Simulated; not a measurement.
# RbBr (Fm-3m): from the cell to its phonons, part 2 of 2

How does RbBr (Fm-3m) vibrate, and is this structure a minimum?

DFT PBE, scalar-relativistic, plane waves, PAW.

So far. Step 3 (Tight relaxation): The forces vanish by symmetry and the pressure is 0.003 GPa, within the tolerances set. The cell now holds 43.19 Å³/atom. The relaxed cell has a = 7.017 Å (conventional setting).

The database entry behind the starting cell differs from later determinations by our own check (about 0.5 % short), so it need not match the best structure at ambient conditions.

### 4. Linear response at the zone centre

The zone centre comes first: it holds the modes that light can see, as far as symmetry allows. The response to a homogeneous field gives the Born charges and the dielectric tensor.

The input, input.yaml:

```yaml
crystal:
  lattice:
    - [0.0, 3.5086791503, 3.5086791503]
    - [3.5086791503, 0.0, 3.5086791503]
    - [3.5086791503, 3.5086791503, 0.0]
  atoms:
    - { symbol: Rb, position: [0.0, 0.0, 0.0] }
    - { symbol: Br, position: [0.5, 0.5, 0.5] }
kpoints:
  mp_grid: { grid: [8, 8, 8] }
hamiltonian:
  xc: pbe
scf:
  occupations: { method: fixed }
output:
  eigenvalues: true
phonons:
  method: dfpt
  dielectric: true
  rigid_motions: translations
```

On the command line:

```
dft run input.yaml --threads 4 --pin off --max-ram 7168MiB --backend cpu --events-out ev --progress --plain --runs-dir out
```

Numbers of over 12 decimals in the logs are rounded to 6 here.

The program printed:

```text
[...]
Crystal: 2 atoms, lattice volume = 86.390 Å³
Basis set: ecut = 420 eV, 1687 PW (Γ), exchange–correlation on 72×72×72 points (8 copies of the dense FFT grid, shifted against one another)
Bands: 12, of which v1, the nominal top of the filled ones, is band 8 counted from 1 (7 counted from 0)
Symmetry: 48 space group operations
k-points: 59 of 512 (irreducible under 8 space group operations, time reversal used)
[...]
SCF iter   1: F=—  HF=-6054.070309 eV  |F-HF|=—  |Δ(HF+E_count)|=         —  Δρ=2.07e-4  dr2=8.14e-5  ethr=1.77e-3  ⟨swp⟩=6.2  Hψ=4091  notcnv=0  defer=110
[...]
SCF iter   7: F=-6054.070563 eV  HF=-6054.070563 eV  |F-HF|=4.18e-11  |Δ(HF+E_count)|=   2.60e-9  Δρ=8.56e-8  dr2=4.99e-12  ethr=1.00e-12  ⟨swp⟩=11.4  Hψ=5460  notcnv=0
SCF 1 converged in 7 iterations: F = -6054.070563 eV  dr2 = 4.99e-12
[...]
DFPT response loops at Γ: preconditioner auto → none (the input reference at scf.mixing.eps_inf says where Resta's filter doesn't serve); β = 0.50; Broyden in place of MSR1
SCF converged after 7 iterations
Free energy (F): -6054.070563 eV
[...]
Internal energy: -6054.070563 eV  (E = F + TS)
E sigma→0 (E₀):  -6054.070563 eV
Fermi energy:    0.764039 eV
[...]
--- Band table (eV; the first three rows and the last of 59) ---
  k-point 0: bands = [... 4 lower, -7.8744, 0.7640, 0.7640, 0.7640, 4.9550, 8.0185, 8.0185, 8.0185]
  k-point 1: bands = [... 4 lower, -7.8700, 0.6020, 0.7179, 0.7179, 5.3040, 7.9180, 8.1915, 8.1915]
  k-point 2: bands = [... 4 lower, -7.8592, 0.2709, 0.6107, 0.6107, 6.1461, 7.8468, 8.6892, 8.6892]
  k-point 58: bands = [... 4 lower, -7.8632, 0.3388, 0.4362, 0.4362, 7.7671, 7.7671, 8.7336, 9.0936]
--- Phonons (Γ-DFPT): 2 representative perturbations + reference, on 59 of 512 k-points (Σ response iterations 6) ---
  k mesh reduced under 8 symmetry operations, with k and −k counted as one. Each operation leaves every solved perturbation unchanged. A smaller set is not considered because the run solves the response to a homogeneous field
  ASR residual: 1.046e-4 → 0.000e0 eV/Å²; symmetrization residual: 1.478e-6 eV/Å²
  ASR residual per site (eV/Å²): 5.28e-5 1.05e-4
  Γ frequencies (cm⁻¹): 0.00 0.00 0.00 76.14 76.14 76.14
  ε∞ (high-frequency dielectric tensor):
        2.460113    -0.000000    -0.000000
        0.000000     2.460113    -0.000000
        0.000000     0.000000     2.460113
  ε⁰ (static dielectric tensor: ions relaxed, cell fixed):
        5.685246    -0.000000    -0.000000
       -0.000000     5.685246     0.000000
       -0.000000     0.000000     5.685246
  ε⁰ − ε∞ (ionic part):
        3.225133    -0.000000    -0.000000
       -0.000000     3.225133     0.000000
       -0.000000     0.000000     3.225133
  softest optical mode at Γ: 76.14 cm⁻¹; the repairs (sum rule, projections) moved no ω² at Γ by more than (0.62 cm⁻¹)²
  Born effective charges Z* (e; rows j = field, columns β = displacement):
    site 0:
         1.16424   -0.00000   -0.00000
        -0.00000    1.16424   -0.00000
        -0.00000   -0.00000    1.16424
    site 1:
        -1.16424    0.00000    0.00000
         0.00000   -1.16424    0.00000
         0.00000    0.00000   -1.16424
  Z* charge neutrality: 3.536e-5 e pre-enforcement
  k-mesh period / interband length: 39.7 Å / 1.39 Å = 28.53 at k = (0.0000, 0.0000, 0.0000), direct gap 4.191 eV — 14 or more, which is no proof of convergence
  optical modes at Γ without the LO–TO term, one row a degenerate level:
      ω (cm⁻¹)  modes    IR ((D/Å)²/amu)
         76.14      3             2.2717
  optical modes at Γ + LO–TO along q̂ = [1.0000, 0.0000, 0.0000]:
      ω (cm⁻¹)  modes    IR ((D/Å)²/amu)
         76.14      2             1.5145
        115.74      1             0.7572
  optical modes at Γ + LO–TO along q̂ = [0.0000, 1.0000, 0.0000]:
      ω (cm⁻¹)  modes    IR ((D/Å)²/amu)
         76.14      2             1.5145
        115.74      1             0.7572
  optical modes at Γ + LO–TO along q̂ = [0.0000, 0.0000, 1.0000]:
      ω (cm⁻¹)  modes    IR ((D/Å)²/amu)
         76.14      2             1.5145
        115.74      1             0.7572
```

Elapsed: 6.1 s, on 4 threads of Arm Neoverse V2, shared host; peak memory 0.55 GiB; 23 s of CPU time.

In the SCF lines HF is the Harris–Foulkes energy and dr2 the Hartree energy of the density residual, in eV; the loop may stop once dr2 is under the threshold and the program's other checks hold. Hψ counts applications of the Hamiltonian.

Numbers from this step:

```yaml
sum_rule_residual_before_enforcement: 1.05e-4 eV/Å²
miss_of_the_charge_sum_rule: 3.54e-5 e
point_group: m-3m
highest_optical_mode_at_the_zone_centre_no_lo_to_term: 76.14 cm⁻¹
lowest_optical_zone_centre_mode: 76.14 cm⁻¹
mean_high_frequency_dielectric_constant: 2.460
largest_born_charge_third_of_the_trace: 1.164 e
mean_static_dielectric_constant: 5.685
top_of_the_zone_centre_spectrum_with_the_field: 115.7 cm⁻¹
```

Without the LO-TO term. Patterns of degenerate modes are one choice out of their space. Modes at Γ, with each element's share of the kinetic energy:

| mode | frequency (cm⁻¹) | symmetry | Rb % | Br % |
| --- | --- | --- | --- | --- |
| 1 | 0.0 | acoustic | 52 | 48 |
| 2 | 0.0 | acoustic | 52 | 48 |
| 3 | 0.0 | acoustic | 52 | 48 |
| 4 | 76.1 | T1u | 48 | 52 |
| 5 | 76.1 | T1u | 48 | 52 |
| 6 | 76.1 | T1u | 48 | 52 |

Displacements in mode 6 (76.1 cm⁻¹), the largest set to 1:
```
Rb1  0.00  0.00 -0.93
Br2  0.00  0.00  1.00
```

Optical modes at the zone centre, without and with the macroscopic field of the longitudinal modes; each column is sorted by frequency, so a row need not hold one and the same mode. Modes with and without the field, by row:

```
rank among optical modes  no field (cm⁻¹)  q along (1, 0, 0) (cm⁻¹)
                       1             76.1                      76.1
                       2             76.1                      76.1
                       3             76.1                     115.7
```

Born charge (rows field, columns displacement) (e), principal values of the symmetric part by kind of site:

| atom | atoms with these values | low | middle | high | mean |
| --- | --- | --- | --- | --- | --- |
| Rb1 | 1 | 1.16 | 1.16 | 1.16 | 1.16 |
| Br2 | 1 | -1.16 | -1.16 | -1.16 | -1.16 |

In full for Br2:

```
-1.16  0.00  0.00
 0.00 -1.16  0.00
 0.00  0.00 -1.16
```

High-frequency dielectric tensor:

```
2.46 0.00 0.00
0.00 2.46 0.00
0.00 0.00 2.46
```

Static dielectric tensor (ions relaxed, fixed cell):

```
5.69 0.00 0.00
0.00 5.69 0.00
0.00 0.00 5.69
```

Transverse modes. Lines of the infrared spectrum (strongest = 100):

| position (cm⁻¹) | label | relative intensity |
| --- | --- | --- |
| 76 | T1u | 100 |

Before it was imposed, the acoustic sum rule was missed by 1.0e-4 eV/Å² and the charge sum rule by 3.5e-5 e. Small misses are needed for a sound result but don't prove that mesh and cutoff are converged. The lowest optical mode is real, 76.1 cm⁻¹.

### 5. The dispersion

Stability and thermal properties need the whole zone. Linear response on a 4×4×4 q mesh gives force constants as far as a supercell of that size would, and the tensors from the zone-centre run are typed in so that the long-range dipole term is interpolated apart.

input.yaml, the sections that differ from step 4:

```yaml
phonons:
  method: dfpt
  qmesh: [4, 4, 4]
  temperatures: { t_max: 1000, t_step: 50 }
  qpath:
    path:
      - [[0.0, 0.0, 0.0], [0.5, 0.0, 0.5], [0.625, 0.25, 0.625]]
      - [[0.375, 0.375, 0.75], [0.0, 0.0, 0.0], [0.5, 0.5, 0.5], [0.5, 0.25, 0.75], [0.5, 0.0, 0.5]]
    npoints: 10
  non_analytic_term:
    high_frequency_dielectric_tensor: [[2.4601, 0.0, 0.0], [0.0, 2.4601, 0.0], [0.0, 0.0, 2.4601]]
    born_effective_charges:
      - { species: Rb, tensor: [[1.1642, 0.0, 0.0], [0.0, 1.1642, 0.0], [0.0, 0.0, 1.1642]] }
      - { species: Br, tensor: [[-1.1642, 0.0, 0.0], [0.0, -1.1642, 0.0], [0.0, 0.0, -1.1642]] }
    source: "zone-centre run at this cell"
# crystal, kpoints, hamiltonian, scf, output: as in step 4
```

The program printed:

```text
[...]
Crystal: 2 atoms, lattice volume = 86.390 Å³
Basis set: ecut = 420 eV, 1687 PW (Γ), exchange–correlation on 72×72×72 points (8 copies of the dense FFT grid, shifted against one another)
Bands: 12, of which v1, the nominal top of the filled ones, is band 8 counted from 1 (7 counted from 0)
Symmetry: 48 space group operations
k-points: 29 of 512
[...]
SCF iter   1: F=—  HF=-6054.070272 eV  |F-HF|=—  |Δ(HF+E_count)|=         —  Δρ=2.20e-4  dr2=9.61e-5  ethr=1.77e-3  ⟨swp⟩=6.2  Hψ=2004  notcnv=0  defer=52
[...]
SCF iter   7: F=-6054.070563 eV  HF=-6054.070563 eV  |F-HF|=4.55e-12  |Δ(HF+E_count)|=  9.28e-10  Δρ=4.83e-8  dr2=2.09e-12  ethr=1.00e-12  ⟨swp⟩=11.8  Hψ=2585  notcnv=0
SCF 1 converged in 7 iterations: F = -6054.070563 eV  dr2 = 2.09e-12
[...]
NSCF: frozen V_eff on 29 k-points
[...]
DFPT response loops at q = (0, 0, 0) (fractional): preconditioner auto → none (the input reference at scf.mixing.eps_inf says where Resta's filter doesn't serve); β = 0.50; Broyden in place of MSR1
[...]
SCF converged after 7 iterations
Free energy (F): -6054.070563 eV
[...]
Internal energy: -6054.070563 eV  (E = F + TS)
E sigma→0 (E₀):  -6054.070563 eV
Fermi energy:    0.764037 eV
[...]
--- Band table (eV; the first three rows and the last of 29) ---
  k-point 0: bands = [... 4 lower, -7.8744, 0.7640, 0.7640, 0.7640, 4.9550, 8.0185, 8.0185, 8.0185]
  k-point 1: bands = [... 4 lower, -7.8699, 0.6020, 0.7179, 0.7179, 5.3040, 7.9180, 8.1915, 8.1915]
  k-point 2: bands = [... 4 lower, -7.8592, 0.2709, 0.6107, 0.6107, 6.1460, 7.8468, 8.6892, 8.6892]
  k-point 28: bands = [... 4 lower, -7.8632, 0.3388, 0.4362, 0.4362, 7.7671, 7.7671, 8.7336, 9.0936]
--- Phonons (Γ-DFPT): 2 representative perturbations + reference (Σ response iterations 6) ---
  ASR residual: 7.453e-5 → 0.000e0 eV/Å²; symmetrization residual: 1.510e-6 eV/Å²
  ASR residual per site (eV/Å²): 7.45e-5 5.38e-5
  Γ frequencies (cm⁻¹): 0.00 0.00 0.00 76.14 76.14 76.14
--- Phonons (arbitrary-q DFPT): 8 irreducible q on the 4×4×4 mesh ---
  q = [0.0000, 0.0000, 0.0000] (star 1, of the zone-centre solve; hermiticity 3.43e-6, symmetrization 1.56e-14): -0.00 0.00 0.00 76.14 76.14 76.14
  q = [0.0000, 0.0000, 0.2500] (star 8, 2 solved perturbations on 288 of 512 k-point pairs; hermiticity 2.11e-6, symmetrization 3.22e-13): 32.94 32.94 46.83 72.05 72.05 108.37
[...]
q = [0.0000, 0.2500, 0.2500] (star 6, 4 solved perturbations in 528 linear systems a pass and spin channel, the states on 164 of 512 k-point pairs; hermiticity 1.19e-6, symmetrization 1.24e-13): 23.90 23.90 60.17 77.28 77.28 92.32
[...]
sum rule: each row above includes the acoustic sum rule's correction from the zone centre's row sums; it moved no ω² by more than (0.49 cm⁻¹)²
  mesh force constants: q→R imaginary residual 4.39e-18; ASR residual 7.453e-5 → 0.000e0 eV/Å²; symmetrization residual 1.332e-15 eV/Å²
  interpolated dispersion: 63 rows × 6 modes
  density of states and harmonic sums: on the 16×16×16 q-mesh, interpolated from the force constants of a 4×4×4 supercell (with the dipole–dipole term of supplied tensors)
  largest difference from the sums on the solved wave vectors: F 1.55e-2 eV, S 1.95e-5 and C_V 3.97e-6 eV/K
  zero-point energy: 0.023609 eV/cell   skipped modes (ω ≤ 0): 3   left out of the sums: 1.22e-4 of the cell's modes: C_V's classical limit lies that fraction below 3 k_B per atom; for a crystal, a wire or a layer, F and S can be off by more, and a phonons.interpolated_qmesh denser along its periods is the remedy for the sampling
```

Elapsed: 81 s, on 4 threads; peak memory 1.3 GiB; 5.3 min of CPU time.

This step gave:

```yaml
sum_rule_residual_before_enforcement: 7.45e-5 eV/Å²
lowest_frequency_on_the_path: 0 cm⁻¹
highest_frequency_on_the_path_or_at_a_solved_wavevector: 115.7 cm⁻¹
mean_frequency: 63.5 cm⁻¹
debye_temperature_second_moment: 123 K
logarithmic_mean_frequency: 60.1 cm⁻¹
lowest_mode_on_the_q_mesh_acoustic_modes_at_gamma_apart: 23.9 cm⁻¹
zero_point_energy_per_atom: 11.8 meV
heat_capacity_at_300_k: 24.73 J/(mol atoms K)
vibrational_entropy_at_300_k: 56.09 J/(mol atoms K)
```

Frequencies (cm⁻¹) solved at each irreducible wavevector; negative means imaginary. Frequencies by wavevector, by row:

```csv
q in reciprocal lattice units,star,mode 1,mode 2,mode 3,mode 4,mode 5,mode 6
0 0 0,1,0,0,0,76.1,76.1,76.1
0 0 0.25,8,32.9,32.9,46.8,72,72,108.4
0 0 -0.5,4,55.8,55.8,60.3,60.3,83.2,87.1
0 0.25 0.25,6,23.9,23.9,60.2,77.3,77.3,92.3
0 0.25 -0.5,24,41.3,52.6,60.3,72.7,77.1,84
0 0.25 -0.25,12,38.9,55.1,60.7,68.6,78.7,88.3
0 -0.5 -0.5,3,32.9,32.9,59.4,78.3,78.3,81.4
0.25 -0.5 -0.25,6,48.7,48.7,64.1,67,79.9,79.9
```

Interpolated from a 4×4×4 q mesh, with the LO-TO term (at Γ the limit along the path; where Γ stands inside the path, tables give the limit on arrival). The phonon branches at the labelled points (cm⁻¹):

```csv
point,branch 1,branch 2,branch 3,branch 4,branch 5,branch 6
Γ,0,0,0,76,76,116
halfway,24,24,60,77,77,92
X,33,33,59,78,78,81
halfway,36,40,58,77,79,81
U,43,54,56,73,80,80
jump to K,43,54,56,73,80,80
halfway,30,44,56,66,78,100
Γ,0,0,0,76,76,116
halfway,33,33,47,72,72,108
L,56,56,60,60,83,87
halfway,51,51,67,67,80,81
W,49,49,64,67,80,80
halfway,38,46,57,76,79,81
X,33,33,59,78,78,81
```

The phonon branches as a text plot (rows in cm⁻¹):

```
    113 |***                        ********
    108 |   *                     **        *
    104 |                        *           **
     99 |    **                 *              *
     94 |      *               *
     89 |                                       **
     84 |       *            **                  *****
     80 |    ***********************            *   *************
     75 |****    *     **** *       ********                ***
     70 |       *          * **  ***        ****        *  *
     65 |         **       **  **             **    *******
     60 |      *    ****     **                 ****       *   **
     55 |               ***  ** *            *  ****        ***
     51 |    **          * **  *               *    ******** *
     46 |               *  **   **          * *            *
     41 |   *          * **  **              *              ***
     36 |             ***      * ***       *                  **
     31 |        ******         *           *                   *
     27 |  *    *                 ***     **
     22 |    ***                 *       **
     17 |   *                     ***
     12 | **                        **  **
      7 | *                          *  *
      2 |*                            **
         Γ           X  U|K            Γ         L        W     X
```

The phonon density of states has structure finer than the step of the table below, so its rows give means over 2.5 cm⁻¹, whole bins alone (the curve runs from 0.5 to 116 cm⁻¹). Peaks (cm⁻¹: height): 54.50: 0.121, 61.50: 0.154, 77.50: 0.248, 79.50: 0.297.

Tetrahedra on a 16×16×16 mesh, mean over bins of 1 cm-1. Interpolated from a 4×4×4 q mesh. Phonon density of states against wavenumber; means over each step:

wavenumber (cm⁻¹), phonon density of states (1/cm⁻¹/cell) and a bar:
```
      2.5      0.000 
      5.0      0.000 
      7.5      0.001 
     10.0      0.002 
     12.5      0.003 
     15.0      0.005 #
     17.5      0.008 #
     20.0      0.011 #
     22.5      0.015 ##
     25.0      0.019 ###
     27.5      0.025 ###
     30.0      0.033 ####
     32.5      0.046 ######
     35.0      0.058 ########
     37.5      0.062 ########
     40.0      0.066 #########
     42.5      0.070 #########
     45.0      0.075 ##########
     47.5      0.085 ############
     50.0      0.076 ##########
     52.5      0.109 ###############
     55.0      0.087 ############
     57.5      0.045 ######
     60.0      0.087 ############
     62.5      0.126 #################
     65.0      0.089 ############
     67.5      0.084 ###########
     70.0      0.114 ################
     72.5      0.127 #################
     75.0      0.158 #####################
     77.5      0.221 ##############################
     80.0      0.212 #############################
     82.5      0.059 ########
     85.0      0.037 #####
     87.5      0.032 ####
     90.0      0.026 ####
     92.5      0.022 ###
     95.0      0.020 ###
     97.5      0.018 ##
    100.0      0.016 ##
    102.5      0.014 ##
    105.0      0.012 ##
    107.5      0.010 #
    110.0      0.009 #
    112.5      0.006 #
```

Phonopy on the run's constants, 15x15x15 mesh, Gaussian sigma 2.0 cm-1. Interpolated from a 4×4×4 q mesh. The partial phonon density of states by wavenumber; read off at these points; values in 1/cm⁻¹/cell:

```csv
wavenumber (cm⁻¹),Br,Rb
-5.0,0,7.5e-6
0.0,8.0e-5,9.0e-5
5.0,2.0e-4,2.1e-4
10.0,0.00113,0.00121
15.0,0.00298,0.00320
20.0,0.00529,0.00570
25.0,0.00974,0.0106
30.0,0.0163,0.0180
35.0,0.0264,0.0297
40.0,0.0299,0.0351
45.0,0.0324,0.0408
50.0,0.0340,0.0504
53.7,0.0302,0.0629
55.0,0.0268,0.0587
60.0,0.0544,0.0328
65.0,0.0549,0.0422
70.0,0.0604,0.0479
75.0,0.0882,0.0777
78.1,0.112,0.0969
80.0,0.0965,0.0820
85.0,0.0198,0.0213
90.0,0.0117,0.0132
95.0,0.00930,0.00979
100.0,0.00776,0.00788
105.0,0.00618,0.00610
110.0,0.00435,0.00418
115.0,0.00149,0.00141
120.0,1.9e-5,1.9e-5
125.0,0,0
```

Second derivatives of the energy by pair, one row for each kind of neighbour of each atom listed. Each entry sums the pair over the periodic images of the supercell that the q mesh stands for, and in a polar crystal it holds the long-range dipole part too. Force constants by pair, by row:

```
atom  neighbour  distance (Å)  third of the trace (eV/Å²)  along the pair's line (eV/Å²)
 Rb1     itself             0                       1.335                              –
 Rb1         Br         3.509                     -0.1983                        -0.3767
 Rb1         Rb         4.962                     -0.0065                        -0.1596
 Rb1         Br         6.077                    -3.00e-4                         0.0614
 Rb1         Rb         7.017                     -0.0223                        -0.0795
 Br2     itself             0                       1.322                              –
 Br2         Rb         3.509                     -0.1983                        -0.3767
 Br2         Br         4.962                      -0.007                        -0.1301
 Br2         Rb         6.077                    -3.00e-4                         0.0614
 Br2         Br         7.017                     -0.0188                        -0.0788
```

Harmonic thermodynamic functions per atom, from the density of states. Interpolated from a 4×4×4 q mesh. Thermodynamic functions, by row:

```
T (K)  F_vib (meV/atom)  S (J/mol-atom/K)  C_V (J/mol-atom/K)
    0              11.8                 0                   0
   50              8.96             14.69               18.84
  100             -2.81              29.5               23.16
  200             -42.9             46.11               24.48
  300            -96.21             56.09               24.73
  400            -158.2             63.22               24.82
  500            -226.7             68.76               24.86
  600            -300.4              73.3               24.89
  700            -378.4             77.14                24.9
  800            -460.1             80.46               24.91
  900            -545.1              83.4               24.92
 1000            -632.9             86.02               24.92
```

Harmonic mean-square displacement, third of the trace. Interpolated from a 4×4×4 q mesh. Mean square displacements, by row:

```csv
T (K),Rb1 U_eq (Å²),Br2 U_eq (Å²)
0,0.00361,0.00371
100,0.01183,0.01177
300,0.03426,0.03398
600,0.06828,0.0677
```

Symmetry leaves 8 wavevectors to solve. The lowest mode among them, the acoustic zeros apart, lies at q = (0, 0.25, 0.25) and is real, 23.9 cm⁻¹.

### 6. Summary of results

| Quantity | Value |
| --- | --- |
| space group after relaxation (within 0.01 Å) | Fm-3m |
| volume per atom | 43.2 Å³ |
| gap on the k-mesh | 4.19 eV |
| highest optical mode at the zone centre (no LO-TO term) | 76.1 cm⁻¹ |
| top of the zone-centre spectrum with the field | 116 cm⁻¹ |
| lowest optical zone-centre mode | 76.1 cm⁻¹ |
| mean high-frequency dielectric constant | 2.46 |
| mean static dielectric constant | 5.69 |
| largest Born charge (third of the trace) | 1.16 e |
| lowest mode on the q mesh (acoustic modes at Γ apart) | 23.9 cm⁻¹ |
| highest frequency on the path or at a solved wavevector | 116 cm⁻¹ |
| zero-point energy per atom | 11.8 meV |
| heat capacity at 300 K | 24.7 J/(mol atoms K) |
| vibrational entropy at 300 K | 56.1 J/(mol atoms K) |
| Debye temperature (second moment) | 123 K |
| imaginary modes on the 4×4×4 q mesh | none |

**Reading.** The structure is a minimum as far as tested: no mode is imaginary at the 8 irreducible wavevectors of the 4×4×4 mesh, and the softest away from the acoustic zeros lies at 24 cm⁻¹. Without the field, the optical modes at Γ form one degenerate level at 76 cm⁻¹. With the macroscopic field of the longitudinal modes the top of the zone-centre spectrum lies at 116 cm⁻¹, against 76 cm⁻¹ without it. Lattice motion raises the mean dielectric constant from 2.460 to 5.685. The strongest infrared line is at 76 cm⁻¹. These are harmonic frequencies at zero temperature: anharmonic shifts, linewidths and thermal expansion are left out.

[Logs are printed without paths, hosts, clocks, repeated set-up lines and the standing remarks that a program may print on its own settings, such as how far it seeks lower states.]

[Hosts, paths, dates, database ids (printed as entryN), source tags and the programs' standing remarks are cut or masked in the printed files.]
